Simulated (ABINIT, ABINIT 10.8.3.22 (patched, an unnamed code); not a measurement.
## How the form of the self-energy moves the gap of BeS (F-43m)

How much does the gap of BeS (F-43m) depend on the approximation to the self-energy?

Method: PBE and many-body steps on it, plane waves, in ABINIT 10.8.3.22 (patched build).

The database entry behind the starting cell differs from later determinations by our own check (0.1 to 0.3 % short, probably kX units), so it need not match the best structure at ambient conditions.

## Step 1: Starting point

It takes space group F-43m (No. 216, cubic). Conventional cell: a = 4.850 Å, b = 4.850 Å, c = 4.850 Å, α = 90.00°, β = 90.00°, γ = 90.00°. Be has 4 S at 2.10 Å nearest. Nearest to S lie 4 Be at 2.10 Å. Farther neighbours and most contacts between anions are not listed.

The cell and positions come from the Crystallography Open Database and are kept as given unless a step says otherwise.

## Step 2: Empty states on the mesh, 4×4×4 mesh, 98 bands

This step: ABINIT 10.8.3.22 (patched build); DFT, PBE, plane waves, norm-conserving pseudopotentials.

The sums over transitions need many empty states on a uniform mesh; this step solves for them.

run.abi

```
acell 3*1.0 Angstrom
rprim 
  0.000000000000 2.425000000000 2.425000000000
  2.425000000000 -0.000000000000 2.425000000000
  2.425000000000 2.425000000000 -0.000000000000
ntypat 2
znucl 4 16
natom 2
typat 1 2
xred 
  0.000000000000 0.000000000000 0.000000000000
  0.250000000000 0.250000000000 0.250000000000
pp_dirpath "pseudos"
pseudos "Be.upf, S.upf"
ecut 38
ngkpt 4 4 4
nshiftk 1
shiftk 0 0 0
kptopt 1
chksymbreak 0
iscf -2
irdden 1
istwfk *1
nband 98
nbdbuf 8
tolwfr 1e-09
nstep 60
prtvol 0
indata_prefix "in"
outdata_prefix "out"
tmpdata_prefix "tmp"
```

Launch:

```
> abinit run.abi > log
```

Numbers of over 12 decimals in the logs are rounded to 6 here.

What it wrote:

```text
.Version 10.8.3.22 of ABINIT. v10.8.2 released Aug 2026.

 Symmetries : space group F-4 3 m (#216); Bravais cF (face-center cubic)
[... echo of the input left out ...]
== DATASET  1 ==================================================================
-   mpi_nproc: 1, omp_nthreads: -1 (-1 if OMP is not activated)

--- !DatasetInfo
iteration_state: {dtset: 1, }
dimensions: {natom: 2, nkpt: 8, mband: 98, nsppol: 1, nspinor: 1, nspden: 1, mpw: 2180, }
cutoff_energies: {ecut:  38.0, pawecutdg:  -1.0, }
[...]
4.15247    4.15247    4.15247    4.20273    4.20273    4.21018    4.21018    4.21018
   4.26094    4.26094    4.27173    4.33825    4.33825    4.33825    4.42928    4.42944
   4.43058    4.45557
 prteigrs : prtvol=0 or 1, do not print more k-points.

== END DATASET(S) ==============================================================
================================================================================

 -outvars: echo values of variables after computation  --------
            nband          98
             nkpt           8
          spgroup         216
 [... the other variables as echoed above ...]

 Calculation completed.
```

It took 55 s on 1 MPI rank of Arm Neoverse N1, shared host; peak memory 0.08 GiB.

This step gave:

```yaml
gap: 3.114 eV
k_of_the_valence_top: 0, 0, 0
k_of_the_conduction_bottom: 0.5, 0.5, 0
least_direct_gap: 5.664 eV
k_points_computed: 8
lowest_point_of_the_top_converged_band_above_the_valence_top: 105.8294 eV
```

On this mesh the gap is 3.114 eV.

The density comes from a self-consistent run that is not shown.

## Step 3: Screening, 4×4×4 mesh, 39 bands, screening to 141.5 eV

The RPA dielectric matrix is built and inverted for each q.

This step: RPA screening on PBE, plane waves, norm-conserving pseudopotentials.

run.abi: that of step 2 with these lines changed.

```diff
@@ -20,10 +20,11 @@
 chksymbreak 0
-iscf -2
-irdden 1
 istwfk *1
-nband 98
-nbdbuf 8
-tolwfr 1e-09
-nstep 60
-prtvol 0
+occopt 1
+irdwfk 1
+optdriver 3
+nband 39
+ecuteps 5.2
+inclvkb 2
+awtr 1
+symchi 1
 indata_prefix "in"
```

Launch:

```
> abinit run.abi > log
```

What it wrote:

```text
.Version 10.8.3.22 of ABINIT. v10.8.2 released Aug 2026.

 Symmetries : space group F-4 3 m (#216); Bravais cF (face-center cubic)
[... echo of the input left out ...]
== DATASET  1 ==================================================================
-   mpi_nproc: 1, omp_nthreads: -1 (-1 if OMP is not activated)

--- !DatasetInfo
iteration_state: {dtset: 1, }
dimensions: {natom: 2, nkpt: 8, mband: 39, nsppol: 1, nspinor: 1, nspden: 1, mpw: 2180, }
cutoff_energies: {ecut:  38.0, pawecutdg:  -1.0, }
electrons: {nelect:   1.00000000E+01, charge:   0.00000000E+00, occopt:   1.00000000E+00, tsmear:   1.00000000E-02, }

 SCREENING: Calculation of the susceptibility and dielectric matrices

 Based on a program developped by R.W. Godby, V. Olevano, G. Onida, and L. Reining.
 Incorporated in ABINIT by V. Olevano, G.-M. Rignanese, and M. Torrent.
.Using double precision arithmetic ; gwpc =  8

[... cell and pseudopotentials left out ...]
--------------------------------------------------------------------------------

 ==== K-mesh for the wavefunctions ====
 Number of points in the irreducible wedge :     8
[... list of points left out ...]
 Together with 24 symmetry operations and time-reversal symmetry
 yields    64 points in the full Brillouin Zone.

 ==== Q-mesh for the screening function ====
 Number of points in the irreducible wedge :     8
[... list of points left out ...]
 Together with 24 symmetry operations and time-reversal symmetry
 yields    64 points in the full Brillouin Zone.

 setmesh: FFT mesh size selected  =    25x   25x   25
          total number of points  =        15625

 vcoul_init : cutoff-mode = AUXILIARY_FUNCTION
 q-points for optical limit:   1
     1)      0.000010    0.000020    0.000030

- screening: taking advantage of time-reversal symmetry
- Maximum band index for partially occupied states nbvw = 5
- Remaining bands to be divided among processors   nbcw = 34
- Number of bands treated by each node ~34

 Number of electrons calculated from density =   10.0000; Expected =   10.0000
 average of density, n =  0.051956
 r_s =    1.6625
 omega_plasma =   21.9874 [eV]

 calculating chi0 at frequencies [eV] :
  1    0.000000E+00    0.000000E+00
  2    0.000000E+00    2.198744E+01

--------------------------------------------------------------------------------
  q-point number  1        q = ( 0.000000, 0.000000, 0.000000) [r.l.u.]
--------------------------------------------------------------------------------
[... chi0 elements left out ...]
 For q-point:  0.000010 0.000020 0.000030
  dielectric constant =   5.7309
  dielectric constant without local fields =   6.6341

  Average fulfillment of the sum rule on Im[epsilon] for q-point    1 :     62.58  [%]
[... wings left out ...]
  q-point number  2        q = ( 0.250000, 0.000000, 0.000000) [r.l.u.]
--------------------------------------------------------------------------------
[... chi0 elements left out ...]
  Average fulfillment of the sum rule on Im[epsilon] for q-point    2 :     75.74  [%]

 [... 6 further q-points ...]
```

Wall time 16 s (1 MPI rank); peak memory 0.15 GiB.

Numbers from this step:

```yaml
eps_infinity_with_local_fields_on_this_mesh_along_the_program_s_q_direction: 5.731
the_same_without_local_fields: 6.634
plasma_frequency: 21.99 eV
plane_waves_in_the_screening_matrix: 113
```

Local fields lower ε∞ by 14 %. On a Γ-centred mesh this coarse the value itself is usually too large, while a short band sum pulls it down.

## Step 4: G0W0, Godby-Needs plasmon pole

The self-energy is evaluated for the states that the input lists, and the levels follow from it, in one-shot runs by the linearised quasiparticle equation.

This step: G0W0 on PBE, plane waves, norm-conserving pseudopotentials.

run.abi: that of step 3 with these lines changed.

```diff
@@ -23,8 +23,17 @@
 irdwfk 1
-optdriver 3
+optdriver 4
 nband 39
+gwcalctyp 0
+ecutsigx 38
+symsigma 1
+nkptgw 2
+kptgw 
+  0.0000000000 0.0000000000 0.0000000000
+  0.5000000000 0.5000000000 0.0000000000
+bdgw 
+  3 8
+  4 7
 ecuteps 5.2
-inclvkb 2
-awtr 1
-symchi 1
+irdscr 1
+ppmodel 1
 indata_prefix "in"
```

Launch:

```
> abinit run.abi > log
```

What it wrote:

```text
.Version 10.8.3.22 of ABINIT. v10.8.2 released Aug 2026.

 Symmetries : space group F-4 3 m (#216); Bravais cF (face-center cubic)
[... echo of the input left out ...]
== DATASET  1 ==================================================================
-   mpi_nproc: 1, omp_nthreads: -1 (-1 if OMP is not activated)

--- !DatasetInfo
iteration_state: {dtset: 1, }
dimensions: {natom: 2, nkpt: 8, mband: 39, nsppol: 1, nspinor: 1, nspden: 1, mpw: 2180, }
cutoff_energies: {ecut:  38.0, pawecutdg:  -1.0, }
electrons: {nelect:   1.00000000E+01, charge:   0.00000000E+00, occopt:   1.00000000E+00, tsmear:   1.00000000E-02, }

 SIGMA: Calculation of the GW corrections

 Based on a program developped by R.W. Godby, V. Olevano, G. Onida, and L. Reining.
 Incorporated in ABINIT by V. Olevano, G.-M. Rignanese, and M. Torrent.
.Using double precision arithmetic ; gwpc =  8

[... cell and pseudopotentials left out ...]
--------------------------------------------------------------------------------

 ==== K-mesh for the wavefunctions ====
 Number of points in the irreducible wedge :     8
[... list of points left out ...]
 Together with 24 symmetry operations and time-reversal symmetry
 yields    64 points in the full Brillouin Zone.

 ==== Q-mesh for screening function ====
 Number of points in the irreducible wedge :     8
[... list of points left out ...]
 Together with 24 symmetry operations and time-reversal symmetry
 yields    64 points in the full Brillouin Zone.

 vcoul_init : cutoff-mode = AUXILIARY_FUNCTION
 q-points for optical limit:   1
     1)      0.000010    0.000020    0.000030
 setmesh: FFT mesh size selected  =    36x   36x   36
          total number of points  =        46656

 Number of electrons calculated from density =   10.0000; Expected =   10.0000
 average of density, n =  0.051956
 r_s =    1.6625
 omega_plasma =   21.9874 [eV]

 === KS Band Gaps ===
  >>>> For spin  1
   Minimum direct gap =   5.6639 [eV], located at k-point      :   0.0000  0.0000  0.0000
   Fundamental gap    =   3.1135 [eV], Top of valence bands at :   0.0000  0.0000  0.0000
                                       Bottom of conduction at :   0.5000  0.5000  0.0000
 SIGMA fundamental parameters:
 PLASMON POLE MODEL  1
 number of plane-waves for SigmaX                 2109
 number of plane-waves for SigmaC and W            113
 number of plane-waves for wavefunctions          2109
 number of bands                                    39
 number of independent spin polarizations            1
 number of spinorial components                      1
 number of k-points in IBZ                           8
 number of q-points in IBZ                           8
 number of symmetry operations                      24
 number of k-points in BZ                           64
 number of q-points in BZ                           64
 number of frequencies for dSigma/dE                 9
 frequency step for dSigma/dE [eV]                0.25
 number of omega for Sigma on real axis              0
 max omega for Sigma on real axis  [eV]           0.00
 zcut for avoiding poles [eV]                     0.10

 EPSILON^-1 parameters (SCR file):
 dimension of the eps^-1 matrix on file            113
 dimension of the eps^-1 matrix used               113
 number of plane-waves for wavefunctions          2109
 number of bands                                    39
 number of q-points in IBZ                           8
 number of frequencies                               2
 number of real frequencies                          1
 number of imag frequencies                          1

 matrix elements of self-energy operator (all in [eV])

 Perturbative Calculation

--- !SelfEnergy_ee
iteration_state: {dtset: 1, }
kpoint     : [   0.000,    0.000,    0.000, ]
spin       : 1
KS_gap     :    5.664
QP_gap     :    7.469
Delta_QP_KS:    1.805
data: !SigmaeeData |
     Band     E0 <VxcDFT>   SigX SigC(E0)      Z dSigC/dE  Sig(E)    E-E0       E
        3   3.822 -13.734 -16.694   2.016   0.796  -0.257 -14.485  -0.751   3.071
        4   3.822 -13.734 -16.694   2.016   0.796  -0.257 -14.485  -0.751   3.071
        5   3.822 -13.734 -16.694   2.016   0.796  -0.257 -14.485  -0.751   3.071
        6   9.486 -11.063  -5.752  -4.016   0.813  -0.230 -10.010   1.054  10.539
        7   9.486 -11.063  -5.752  -4.016   0.813  -0.230 -10.010   1.054  10.539
        8   9.486 -11.063  -5.752  -4.016   0.813  -0.230 -10.010   1.054  10.539

--- !SelfEnergy_ee
iteration_state: {dtset: 1, }
kpoint     : [   0.500,    0.500,    0.000, ]
spin       : 1
KS_gap     :    5.752
QP_gap     :    7.239
Delta_QP_KS:    1.487
data: !SigmaeeData |
     Band     E0 <VxcDFT>   SigX SigC(E0)      Z dSigC/dE  Sig(E)    E-E0       E
        4   1.183 -12.598 -16.427   2.642   0.785  -0.273 -13.530  -0.932   0.251
        5   1.183 -12.598 -16.427   2.642   0.785  -0.273 -13.530  -0.932   0.251
        6   6.935  -9.342  -5.026  -3.643   0.826  -0.211  -8.787   0.555   7.491
        7   8.740 -10.497  -5.690  -3.797   0.819  -0.221  -9.669   0.828   9.568

== END DATASET(S) ==============================================================
================================================================================

 -outvars: echo values of variables after computation  --------
           etotal      0.0000000000E+00
            nband          39
             nkpt           8
          spgroup         216
 [... the other variables as echoed above ...]

 Calculation completed.
```

Run time: 7.8 s. Hardware: 1 MPI rank; peak memory 0.15 GiB.

Numbers from this step:

```yaml
g0w0_gap_on_the_points_computed: 4.42 eV
starting_gap_on_the_mesh: 3.114 eV
k_of_the_valence_top: 0, 0, 0
k_of_the_conduction_bottom: 0.5, 0.5, 0
z_at_the_valence_top: 0.796
z_at_the_conduction_bottom: 0.826
least_direct_g0w0_gap_on_the_computed_points: 7.240 eV
```

The gap on the mesh goes from 3.11 eV to 4.42 eV, a correction of +1.31 eV.

## Step 5: G0W0, Hybertsen-Louie plasmon pole

run.abi: that of step 4 with these lines changed.

```diff
@@ -37,3 +37,3 @@
 irdscr 1
-ppmodel 1
+ppmodel 2
 indata_prefix "in"
```

Launch:

```
> abinit run.abi > log
```

What it wrote:

```text
.Version 10.8.3.22 of ABINIT. v10.8.2 released Aug 2026.

 Symmetries : space group F-4 3 m (#216); Bravais cF (face-center cubic)
[... echo of the input left out ...]
== DATASET  1 ==================================================================
-   mpi_nproc: 1, omp_nthreads: -1 (-1 if OMP is not activated)

--- !DatasetInfo
iteration_state: {dtset: 1, }
dimensions: {natom: 2, nkpt: 8, mband: 39, nsppol: 1, nspinor: 1, nspden: 1, mpw: 2180, }
cutoff_energies: {ecut:  38.0, pawecutdg:  -1.0, }
electrons: {nelect:   1.00000000E+01, charge:   0.00000000E+00, occopt:   1.00000000E+00, tsmear:   1.00000000E-02, }

 SIGMA: Calculation of the GW corrections

 Based on a program developped by R.W. Godby, V. Olevano, G. Onida, and L. Reining.
 Incorporated in ABINIT by V. Olevano, G.-M. Rignanese, and M. Torrent.
.Using double precision arithmetic ; gwpc =  8

[... cell and pseudopotentials left out ...]
--------------------------------------------------------------------------------

 ==== K-mesh for the wavefunctions ====
 Number of points in the irreducible wedge :     8
[... list of points left out ...]
 Together with 24 symmetry operations and time-reversal symmetry
 yields    64 points in the full Brillouin Zone.

 ==== Q-mesh for screening function ====
 Number of points in the irreducible wedge :     8
[... list of points left out ...]
 Together with 24 symmetry operations and time-reversal symmetry
 yields    64 points in the full Brillouin Zone.

 vcoul_init : cutoff-mode = AUXILIARY_FUNCTION
 q-points for optical limit:   1
     1)      0.000010    0.000020    0.000030
 setmesh: FFT mesh size selected  =    36x   36x   36
          total number of points  =        46656

 Number of electrons calculated from density =   10.0000; Expected =   10.0000
[...]
number of omega for Sigma on real axis              0
 max omega for Sigma on real axis  [eV]           0.00
 zcut for avoiding poles [eV]                     0.10

 EPSILON^-1 parameters (SCR file):
 dimension of the eps^-1 matrix on file            113
 dimension of the eps^-1 matrix used               113
 number of plane-waves for wavefunctions          2109
 number of bands                                    39
 number of q-points in IBZ                           8
 number of frequencies                               2
 number of real frequencies                          1
 number of imag frequencies                          1

 matrix elements of self-energy operator (all in [eV])

 Perturbative Calculation

--- !SelfEnergy_ee
iteration_state: {dtset: 1, }
kpoint     : [   0.000,    0.000,    0.000, ]
spin       : 1
KS_gap     :    5.664
QP_gap     :    7.427
Delta_QP_KS:    1.763
data: !SigmaeeData |
     Band     E0 <VxcDFT>   SigX SigC(E0)      Z dSigC/dE  Sig(E)    E-E0       E
        3   3.822 -13.734 -16.694   1.815   0.830  -0.204 -14.685  -0.951   2.871
        4   3.822 -13.734 -16.694   1.815   0.830  -0.204 -14.685  -0.951   2.871
        5   3.822 -13.734 -16.694   1.815   0.830  -0.204 -14.685  -0.951   2.871
[...]
--- !SelfEnergy_ee
iteration_state: {dtset: 1, }
kpoint     : [   0.500,    0.500,    0.000, ]
spin       : 1
KS_gap     :    5.752
QP_gap     :    7.388
Delta_QP_KS:    1.636
data: !SigmaeeData |
     Band     E0 <VxcDFT>   SigX SigC(E0)      Z dSigC/dE  Sig(E)    E-E0       E
[...]
6   6.935  -9.342  -5.026  -3.820   0.852  -0.174  -8.920   0.422   7.357
        7   8.740 -10.497  -5.690  -4.197   0.845  -0.183  -9.982   0.516   9.256

== END DATASET(S) ==============================================================
================================================================================

 -outvars: echo values of variables after computation  --------
           etotal      0.0000000000E+00
            nband          39
             nkpt           8
          spgroup         216
 [... the other variables as echoed above ...]

 Calculation completed.
```

Run time: 8.6 s. Hardware: 1 MPI rank; peak memory 0.15 GiB.

This step gave:

```yaml
g0w0_gap_on_the_points_computed: 4.486 eV
starting_gap_on_the_mesh: 3.114 eV
k_of_the_valence_top: 0, 0, 0
k_of_the_conduction_bottom: 0.5, 0.5, 0
z_at_the_valence_top: 0.83
z_at_the_conduction_bottom: 0.852
least_direct_g0w0_gap_on_the_computed_points: 7.388 eV
```

Against G0W0 in ABINIT (4×4×4 mesh, 39 bands, screening to 141.5 eV, Godby-Needs plasmon pole), the gap moves by +0.066 eV.

## Step 6: G0W0, Engel-Farid plasmon pole

run.abi: that of step 5 with these lines changed.

```diff
@@ -37,3 +37,3 @@
 irdscr 1
-ppmodel 2
+ppmodel 4
 indata_prefix "in"
```

Launch:

```
> abinit run.abi > log
```

What it wrote:

```text
.Version 10.8.3.22 of ABINIT. v10.8.2 released Aug 2026.

 Symmetries : space group F-4 3 m (#216); Bravais cF (face-center cubic)
[... echo of the input left out ...]
== DATASET  1 ==================================================================
-   mpi_nproc: 1, omp_nthreads: -1 (-1 if OMP is not activated)

--- !DatasetInfo
iteration_state: {dtset: 1, }
dimensions: {natom: 2, nkpt: 8, mband: 39, nsppol: 1, nspinor: 1, nspden: 1, mpw: 2180, }
cutoff_energies: {ecut:  38.0, pawecutdg:  -1.0, }
[...]
Band     E0 <VxcDFT>   SigX SigC(E0)      Z dSigC/dE  Sig(E)    E-E0       E
[...]
6   6.935  -9.342  -5.026  -3.798   0.837  -0.195  -8.909   0.433   7.368
        7   8.740 -10.497  -5.690  -3.944   0.832  -0.202  -9.779   0.718   9.459

== END DATASET(S) ==============================================================
================================================================================

 -outvars: echo values of variables after computation  --------
           etotal      0.0000000000E+00
            nband          39
             nkpt           8
          spgroup         216
 [... the other variables as echoed above ...]

 Calculation completed.
```

The job ended after 5 s (1 MPI rank; peak memory 0.15 GiB).

Numbers from this step:

```yaml
g0w0_gap_on_the_points_computed: 4.491 eV
starting_gap_on_the_mesh: 3.114 eV
k_of_the_valence_top: 0, 0, 0
k_of_the_conduction_bottom: 0.5, 0.5, 0
least_direct_g0w0_gap_on_the_computed_points: 7.338 eV
```

Against G0W0 in ABINIT (4×4×4 mesh, 39 bands, screening to 141.5 eV, Godby-Needs plasmon pole), the gap moves by +0.071 eV.

## Step 7: One-shot COHSEX

This step: one-shot COHSEX on PBE, plane waves, norm-conserving pseudopotentials.

run.abi: that of step 6 with these lines changed.

```diff
@@ -25,3 +25,3 @@
 nband 39
-gwcalctyp 0
+gwcalctyp 7
 ecutsigx 38
@@ -37,3 +37,2 @@
 irdscr 1
-ppmodel 4
 indata_prefix "in"
```

Launch:

```
> abinit run.abi > log
```

What it wrote:

```text
.Version 10.8.3.22 of ABINIT. v10.8.2 released Aug 2026.

 Symmetries : space group F-4 3 m (#216); Bravais cF (face-center cubic)
[... echo of the input left out ...]
== DATASET  1 ==================================================================
-   mpi_nproc: 1, omp_nthreads: -1 (-1 if OMP is not activated)

--- !DatasetInfo
iteration_state: {dtset: 1, }
dimensions: {natom: 2, nkpt: 8, mband: 39, nsppol: 1, nspinor: 1, nspden: 1, mpw: 2180, }
cutoff_energies: {ecut:  38.0, pawecutdg:  -1.0, }
[...]
Band     E0 <VxcDFT>   SigX SigC(E0)      Z dSigC/dE  Sig(E)    E-E0       E
[...]
6   6.935  -9.342  -5.026  -5.301   1.000   0.000 -10.327  -0.985   5.950
        7   8.740 -10.497  -5.690  -5.579   1.000   0.000 -11.268  -0.771   7.969

== END DATASET(S) ==============================================================
================================================================================

 -outvars: echo values of variables after computation  --------
           etotal      0.0000000000E+00
            nband          39
             nkpt           8
          spgroup         216
 [... the other variables as echoed above ...]

 Calculation completed.
```

Elapsed: 3.2 s, on 1 MPI rank; peak memory 0.12 GiB.

This step gave:

```yaml
quasiparticle_gap_on_the_points_computed: 5.357 eV
starting_gap_on_the_mesh: 3.114 eV
k_of_the_valence_top: 0, 0, 0
k_of_the_conduction_bottom: 0.5, 0.5, 0
least_direct_quasiparticle_gap_on_the_computed_points: 8.188 eV
```

Against G0W0 in ABINIT (4×4×4 mesh, 39 bands, screening to 141.5 eV, Godby-Needs plasmon pole), the gap moves by +0.937 eV.

[end of part 1 of 2]

[Paths, hosts, dates, memory and timing lines, banners, echoed tables and standing remarks are left out of the program output.]

[Logs are printed without paths, hosts, clocks, repeated set-up lines and the standing remarks that a program may print on its own settings, such as how far it seeks lower states.]

[Runs of the session that timed out or met a known fault of the program may be left out.]

[Hosts, paths, dates, database ids (printed as entryN), source tags and the programs' standing remarks are cut or masked in the printed files.]

[G0W0 gaps are taken among the corrected bands and points alone; a level outside them can change the order at an edge.]

[Where the unnamed code stands beside ABINIT at settings called matched, ABINIT's density can come from a denser mesh and the files from another edition; pairs whose starting gaps differed by over 0.03 eV were left out, so agreement reads better than it is.]
